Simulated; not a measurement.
# Cost against accuracy in the optics of KBr

Settings are changed, step by step, from a base run on KBr.

Method: DFT, PBE, plane-wave PAW, default files, scalar-relativistic, independent-particle optical response without local fields.

In doubt: masses and optical values from hybrid runs of this build are listed as unsure, which bears on optical spectra.

## Step 1: The structure

The structure is cubic, space group Fm-3m (No. 225). The conventional cell has a = 6.600 Å, b = 6.600 Å, c = 6.600 Å, α = 90.00°, β = 90.00°, γ = 90.00°. Br has 6 K at 3.30 Å nearest. K has 6 Br at 3.30 Å nearest. Farther neighbours and most contacts between anions are not listed.

As a file:

```cif
data_structure
_symmetry_space_group_name_H-M 'Fm-3m'
_symmetry_Int_Tables_number 225
_cell_length_a 6.6000
_cell_length_b 6.6000
_cell_length_c 6.6000
_cell_angle_alpha 90.000
_cell_angle_beta 90.000
_cell_angle_gamma 90.000
_cell_volume 287.50
loop_
_atom_site_label
_atom_site_type_symbol
_atom_site_symmetry_multiplicity
_atom_site_Wyckoff_symbol
_atom_site_fract_x
_atom_site_fract_y
_atom_site_fract_z
_atom_site_occupancy
Br1 Br 4 b 0.50000 0.00000 0.00000 1
K1 K 4 a 0.00000 0.00000 0.00000 1
```

## Step 2: Spectrum

With the density converged, the vertical transitions are summed over the zone.

File input.yaml:

```yaml
crystal:
  lattice:
    - [0.0, 3.3, 3.3]
    - [3.3, 0.0, 3.3]
    - [3.3, 3.3, 0.0]
  atoms:
    - { symbol: Br, position: [0.5, 0.5, 0.5] }
    - { symbol: K, position: [0.0, 0.0, 0.0] }
kpoints:
  mp_grid: { grid: [6, 6, 6] }
scf:
  occupations: { method: fixed }
hamiltonian:
  xc: pbe
  pseudopotentials: { kind: paw }
output:
  optics:
    e_range: [0, 20]
    de: 0.05
    sigma: 0.1
    nscf_kmesh: { grid: [8, 8, 8] }
    bands: { spectra_wanted_up_to: 20 }
```

Started as:

```bash
$ dft run input.yaml --threads 4 --pin off --max-ram 8192MiB --backend cpu --events-out ev --progress --plain --runs-dir out
```

Numbers of over 12 decimals in the logs are rounded to 6 here.

The log of the run:

```text
[...]
Crystal: 2 atoms, lattice volume = 71.874 Å³
Basis set: ecut = 420 eV, 1411 PW (Γ)
Bands: 12, of which v1, the nominal top of the filled ones, is band 8 counted from 1 (7 counted from 0)
[...]
Space group: Fm-3m (ITA 225), of the structure as read, at distance tolerance 4.2e-5 Å
k-points: 16 of 216
[...]
preconditioner: auto → none  [insulator: Δε(μ)=4.426 eV  Ē_g=14.771 eV  n_scr=14 (ndim 8)  ℏωp=16.4 eV  f_vac=0.056  ε∞_Penn≈2.2]
[...]
SCF 1 converged in 10 iterations: F = -4324.496606 eV  dr2 = 4.18e-15
[...]
SCF converged after 10 iterations
Free energy (F): -4324.496606 eV
[...]
Fermi energy:    1.069191 eV
[...]
(head of the table of spectra)
# eps_inf(xx yy zz) = 2.822817 2.822817 2.822817
# eps_inf_bands = all
# eps_inf_summed_bands(xx yy zz) = 2.814618 2.814618 2.814618
# eps_inf_completed(xx yy zz) = 2.822817 2.822817 2.822817
# k_sum = mesh_cells
# eps2_relative_error = 0.0007
# eps_inf_relative_error = 0.0040
# f_sum_n_eff(xx yy zz) = 13.291573 13.291573 13.291573 of n_electrons = 16.000000
# f_sum_n_eff_momentum_only(xx yy zz) = 13.880108 13.880108 13.880108
# n_bands = 39
# n_bands_set_by = photon_energy
# valid_up_to_ev = 29.388598
# evaluated_top_ev = 61.600000
# all_electron_strengths = true
# band_completion = completed
# lanczos_steps = 5
# wanted_up_to_ev = 20.000000
# change_inside_cells = 0.0001 (estimated)
```

Elapsed: 9.6 s, on 4 threads of Arm Neoverse N1, shared host; peak memory 0.64 GiB.

This step gave:

| Item | Value |
| --- | --- |
| electronic dielectric constant ε∞, mean over x, y and z (by symmetry where fewer were run) | 2.823 |
| absorption onset, first axis (α over 10⁴ cm⁻¹, or the direct gap if that lies higher) | 4.435 eV |
| main peak of Im epsilon, first axis | 9.246 eV |
| centre of weight of the strongest loss peak in the window | 11.29 eV |
| least direct gap on the mesh | 4.435 eV |
| bands summed | 39 |
| spectra valid up to | 29.39 eV |
| program's estimate of the k-sum error in Im epsilon | 0.07 % |
| electrons in the f-sum | 13.29 |

Table of Im ε, any direction by photon energy; read off at these points:

| photon energy (eV) | Im ε, any direction |
| --- | --- |
| 4.00 | 0 |
| 4.50 | 0.193 |
| 5.00 | 0.609 |
| 5.50 | 0.844 |
| 6.00 | 1.11 |
| 6.50 | 2.95 |
| 7.00 | 5.03 |
| 7.50 | 3.83 |
| 8.00 | 2.53 |
| 8.50 | 1.85 |
| 9.00 | 4.02 |
| 9.25 | 5.20 |
| 9.50 | 3.83 |
| 10.00 | 3.28 |
| 10.50 | 2.03 |
| 11.00 | 1.05 |
| 11.50 | 0.647 |
| 12.00 | 0.920 |
| 12.40 | 1.16 |
| 12.50 | 1.10 |
| 13.00 | 0.585 |
| 13.50 | 0.229 |
| 14.00 | 0.244 |
| 14.40 | 2.24 |
| 14.50 | 1.79 |
| 14.90 | 2.31 |
| 15.00 | 2.12 |
| 15.50 | 0.779 |
| 16.00 | 0.664 |
| 16.50 | 0.296 |
| 17.00 | 0.277 |
| 17.50 | 0.690 |
| 18.00 | 1.03 |
| 18.50 | 1.04 |
| 19.00 | 0.841 |
| 19.50 | 0.556 |
| 20.00 | 1.17 |

## Step 3: Base functional on a coarse mesh, 6×6×6

A hybrid is affordable only on a coarse mesh and without interpolation, so the base functional is run as a yardstick in that way too.

input.yaml, the sections that differ from step 2:

```yaml
kpoints:
  mp_grid: { grid: [5, 5, 5] }
scf:
  occupations: { method: fixed }
  n_extra_bands: 12
output:
  optics:
    e_range: [0, 12]
    de: 0.05
    sigma: 0.2
    nscf_kmesh: { grid: [6, 6, 6] }
    kdotp_interpolation: "off"
    bands: scf
# crystal, hamiltonian: as in step 2
```

The log of the run:

```text
[...]
Crystal: 2 atoms, lattice volume = 71.874 Å³
Basis set: ecut = 420 eV, 1411 PW (Γ)
Bands: 20, of which v1, the nominal top of the filled ones, is band 8 counted from 1 (7 counted from 0)
[...]
k-points: 10 of 125
[...]
SCF 1 converged in 9 iterations: F = -4324.496566 eV  dr2 = 2.26e-13
[...]
SCF converged after 9 iterations
Free energy (F): -4324.496566 eV
[...]
Fermi energy:    1.069264 eV
[...]
(head of the table of spectra)
# eps_inf(xx yy zz) = 2.752752 2.752752 2.752752
# eps_inf_bands = summed_by_request
# eps_inf_summed_bands(xx yy zz) = 2.752752 2.752752 2.752752
# k_sum = mesh_points (output.optics.kdotp_interpolation: off)
# eps_inf_relative_error = 0.0125
# f_sum_n_eff(xx yy zz) = 11.526343 11.526343 11.526343 of n_electrons = 16.000000
# f_sum_n_eff_momentum_only(xx yy zz) = 11.938489 11.938489 11.938489
# n_bands = 20
# valid_up_to_ev = 13.591020
# evaluated_top_ev = 45.750000
# all_electron_strengths = true
```

The job ended after 1.9 s (4 threads; peak memory 0.27 GiB; 5.2 s of CPU time).

Numbers from this step:

* electronic dielectric constant ε∞, mean over x, y and z (by symmetry where fewer were run): 2.753
* bands summed: 20
* spectra valid up to: 13.59 eV
* electrons in the f-sum: 11.53

The sum runs over mesh points 0.27 Å⁻¹ apart with no interpolation, so peaks are partly noise of the mesh and static values carry its error.

The runs together. The Im ε by photon energy; read off at these points:

| photon energy (eV) | base run | base functional on a coarse mesh, 6×6×6 |
| --- | --- | --- |
| 3.50 | 0 | 0 |
| 4.00 | 0 | 0.00238 |
| 4.50 | 0.193 | 0.245 |
| 5.00 | 0.609 | 0.517 |
| 5.50 | 0.844 | 0.634 |
| 6.00 | 1.11 | 1.09 |
| 6.50 | 2.95 | 3.91 |
| 7.00 | 5.03 | 4.84 |
| 7.15 | 4.83 | 6.32 |
| 7.50 | 3.83 | 3.45 |
| 8.00 | 2.53 | 2.64 |
| 8.50 | 1.85 | 1.72 |
| 9.00 | 4.02 | 3.83 |
| 9.25 | 5.20 | 5.77 |
| 9.50 | 3.83 | 3.68 |
| 10.00 | 3.28 | 3.34 |
| 10.50 | 2.03 | 2.30 |
| 11.00 | 1.05 | 1.000 |
| 11.50 | 0.647 | 0.730 |
| 12.00 | 0.920 | 0.579 |
| 12.40 | 1.16 | - |
| 12.50 | 1.10 | - |
| 13.00 | 0.585 | - |
| 13.50 | 0.229 | - |
| 14.00 | 0.244 | - |
| 14.40 | 2.24 | - |
| 14.50 | 1.79 | - |
| 14.90 | 2.31 | - |
| 15.00 | 2.12 | - |
| 15.50 | 0.779 | - |
| 16.00 | 0.664 | - |
| 16.50 | 0.296 | - |
| 17.00 | 0.277 | - |
| 17.50 | 0.690 | - |
| 18.00 | 1.03 | - |
| 18.50 | 1.04 | - |
| 19.00 | 0.841 | - |
| 19.50 | 0.556 | - |
| 20.00 | 1.17 | - |

ε∞ goes from 2.82 to 2.75 and the least direct gap stays at 4.44 eV, in 20 % of the base run's time. The lines are 0.2 eV wide here and 0.1 eV there, which moves peaks by itself. This run lacks the estimate for the higher bands; the summed bands alone gave 2.81 in the other.

## Step 4: Hybrid HSE06

With a share of exact exchange the empty bands move up; the electron-hole attraction is still left out at this level.

This step: DFT, HSE06, plane-wave PAW, default files, scalar-relativistic, independent-particle optical response without local fields.

input.yaml: that of step 3 with these lines changed.

```diff
@@ -14,3 +14,3 @@
 hamiltonian:
-  xc: pbe
+  xc: hse06
   pseudopotentials: { kind: paw }
@@ -22,3 +22,2 @@
     nscf_kmesh: { grid: [6, 6, 6] }
-    kdotp_interpolation: "off"
     bands: scf
```

The log of the run:

```text
[...]
Crystal: 2 atoms, lattice volume = 71.874 Å³
Basis set: ecut = 420 eV, 1411 PW (Γ)
Bands: 20, of which v1, the nominal top of the filled ones, is band 8 counted from 1 (7 counted from 0)
[...]
k-points: 10 of 125
[...]
SCF 3 converged in 9 iterations: F = -4327.404012 eV  dr2 = 7.52e-13
[...]
SCF 4 converged in 2 iterations: F = -4327.404012 eV  dr2 = 1.78e-12
[...]
Free energy (F): -4327.404012 eV
[...]
Fermi energy:    0.208894 eV
[...]
(head of the table of spectra)
# eps_inf(xx yy zz) = 2.439885 2.439885 2.439885
# eps_inf_bands = summed_by_request
# eps_inf_summed_bands(xx yy zz) = 2.439885 2.439885 2.439885
# k_sum = mesh_points (a hybrid's exchange is known at the k-points alone)
# f_sum_n_eff(xx yy zz) = 12.650625 12.650625 12.650625 of n_electrons = 16.000000
# f_sum_n_eff_momentum_only(xx yy zz) = 10.431237 10.431237 10.431237
# n_bands = 20
# valid_up_to_ev = 13.374852
# evaluated_top_ev = 49.600000
# all_electron_strengths = true
```

Run time: 6.5 min. Hardware: 4 threads; peak memory 1.1 GiB.

Read-outs, printed or worked out from the files:

* electronic dielectric constant ε∞, mean over x, y and z (by symmetry where fewer were run): 2.440
* least direct gap on the mesh: 5.602 eV
* spectra valid up to: 13.37 eV
* electrons in the f-sum: 12.65

The sum runs over mesh points 0.27 Å⁻¹ apart with no interpolation, so peaks are partly noise of the mesh and static values carry its error.

The Im ε has structure finer than the step of the table below, so its rows give means over 0.25 eV, whole bins alone (the curve runs from 0 to 12 eV). Peaks (eV: height): yardstick 5.250: 1.67, 6.450: 4.08, 7.150: 6.32, 9.250: 5.77; hybrid HSE06 6.450: 1.38, 7.650: 3.64, 8.350: 5.69, 10.700: 5.07, 11.650: 3.54.

The runs together. Im ε against photon energy; means over each step:

```
photon energy (eV)  yardstick  hybrid HSE06
              3.75     2.1e-5             0
              4.00    0.00621             0
              4.25      0.124             0
              4.50      0.218             0
              4.75     0.0632             0
              5.00      0.588        1.5e-4
              5.25       1.51        0.0177
              5.50      0.690         0.153
              5.75      0.235         0.125
              6.00       1.09        0.0790
              6.25       2.71         0.776
              6.50       3.69          1.20
              6.75       2.42         0.406
              7.00       4.71         0.244
              7.25       5.24          1.14
              7.50       3.52          2.63
              7.75       3.28          3.16
              8.00       2.62          2.22
              8.25       1.92          4.53
              8.50       1.78          4.45
              8.75       2.42          3.06
              9.00       3.91          2.88
              9.25       5.46          2.50
              9.50       3.87          1.79
              9.75       3.59          1.61
             10.00       3.28          1.65
             10.25       2.46          2.68
             10.50       2.22          4.25
             10.75       1.27          4.82
             11.00      0.972          3.38
             11.25      0.596          2.55
             11.50      0.738          3.19
             11.75      0.925          3.08
```

Against “base functional on a coarse mesh, 6×6×6”: ε∞ goes from 2.75 to 2.44 and the least direct gap goes from 4.44 to 5.60 eV, at 204 times that run's time.

## Step 5: Functional LDA

The cell stays as it is, so only the potential changes with the functional.

This step: DFT, LDA, plane-wave PAW, default files, scalar-relativistic, independent-particle optical response without local fields.

File input.yaml:

```yaml
crystal:
  lattice:
    - [0.0, 3.3, 3.3]
    - [3.3, 0.0, 3.3]
    - [3.3, 3.3, 0.0]
  atoms:
    - { symbol: Br, position: [0.5, 0.5, 0.5] }
    - { symbol: K, position: [0.0, 0.0, 0.0] }
kpoints:
  mp_grid: { grid: [6, 6, 6] }
scf:
  occupations: { method: fixed }
hamiltonian:
  xc: lda
  pseudopotentials: { kind: paw }
output:
  optics:
    e_range: [0, 20]
    de: 0.05
    sigma: 0.1
    nscf_kmesh: { grid: [8, 8, 8] }
    bands: { spectra_wanted_up_to: 20 }
```

The log of the run:

```text
[...]
Crystal: 2 atoms, lattice volume = 71.874 Å³
Basis set: ecut = 420 eV, 1411 PW (Γ)
Bands: 12, of which v1, the nominal top of the filled ones, is band 8 counted from 1 (7 counted from 0)
[...]
k-points: 16 of 216
[...]
SCF 1 converged in 9 iterations: F = -4193.596834 eV  dr2 = 2.83e-13
[...]
SCF converged after 9 iterations
Free energy (F): -4193.596834 eV
[...]
Fermi energy:    0.787098 eV
[...]
(head of the table of spectra)
# eps_inf(xx yy zz) = 2.953831 2.953831 2.953831
# eps_inf_bands = all
# eps_inf_summed_bands(xx yy zz) = 2.945362 2.945362 2.945362
# eps_inf_completed(xx yy zz) = 2.953831 2.953831 2.953831
# k_sum = mesh_cells
# eps2_relative_error = 0.0008
# eps_inf_relative_error = 0.0040
# f_sum_n_eff(xx yy zz) = 13.251272 13.251272 13.251272 of n_electrons = 16.000000
# f_sum_n_eff_momentum_only(xx yy zz) = 13.887505 13.887505 13.887505
# n_bands = 39
# n_bands_set_by = photon_energy
# valid_up_to_ev = 29.138989
# evaluated_top_ev = 61.050000
# all_electron_strengths = true
# band_completion = completed
# lanczos_steps = 5
# wanted_up_to_ev = 20.000000
# change_inside_cells = 0.0001 (estimated)
```

Wall time 9.6 s (4 threads); peak memory 0.64 GiB; 35 s of CPU time.

This step gave:

- electronic dielectric constant ε∞, mean over x, y and z (by symmetry where fewer were run): 2.954
- absorption onset, first axis (α over 10⁴ cm⁻¹, or the direct gap if that lies higher): 4.031 eV
- main peak of Im epsilon, first axis: 6.693 eV
- centre of weight of the strongest loss peak in the window: 11.16 eV
- least direct gap on the mesh: 4.031 eV
- bands summed: 39
- spectra valid up to: 29.14 eV
- program's estimate of the k-sum error in Im epsilon: 0.08 %
- electrons in the f-sum: 13.25

The runs together. The Im ε by photon energy; read off at these points:

```csv
photon energy (eV),base run,functional LDA
3.50,0,0
4.00,0,0.0611
4.50,0.193,0.605
5.00,0.609,0.853
5.50,0.844,1.10
6.00,1.11,2.30
6.50,2.95,4.47
6.70,3.72,5.23
7.00,5.03,4.64
7.50,3.83,2.69
8.00,2.53,2.09
8.50,1.85,2.65
9.00,4.02,5.09
9.25,5.20,4.06
9.50,3.83,3.64
10.00,3.28,2.60
10.50,2.03,1.58
11.00,1.05,0.580
11.50,0.647,0.740
12.00,0.920,0.880
12.40,1.16,0.862
12.50,1.10,0.665
13.00,0.585,0.435
13.50,0.229,0.147
14.00,0.244,0.490
14.40,2.24,1.91
14.50,1.79,1.53
14.90,2.31,2.28
15.00,2.12,1.85
15.50,0.779,0.816
16.00,0.664,0.597
16.50,0.296,0.286
17.00,0.277,0.570
17.50,0.690,0.920
18.00,1.03,1.11
18.50,1.04,0.904
19.00,0.841,0.551
19.50,0.556,1.04
20.00,1.17,1.67
```

ε∞ goes from 2.82 to 2.95, the least direct gap goes from 4.44 to 4.03 eV, the onset goes from 4.44 to 4.03 eV and the main peak, at 9.25 eV before, now lies at 6.69 eV (another peak of like height takes the lead), at about the same cost.

(Continued in part 2 of 2.)

[Logs are printed without paths, hosts, clocks, repeated set-up lines and the standing remarks that a program may print on its own settings, such as how far it seeks lower states.]

[Hosts, paths, dates, database ids (printed as entryN), source tags and the programs' standing remarks are cut or masked in the printed files.]
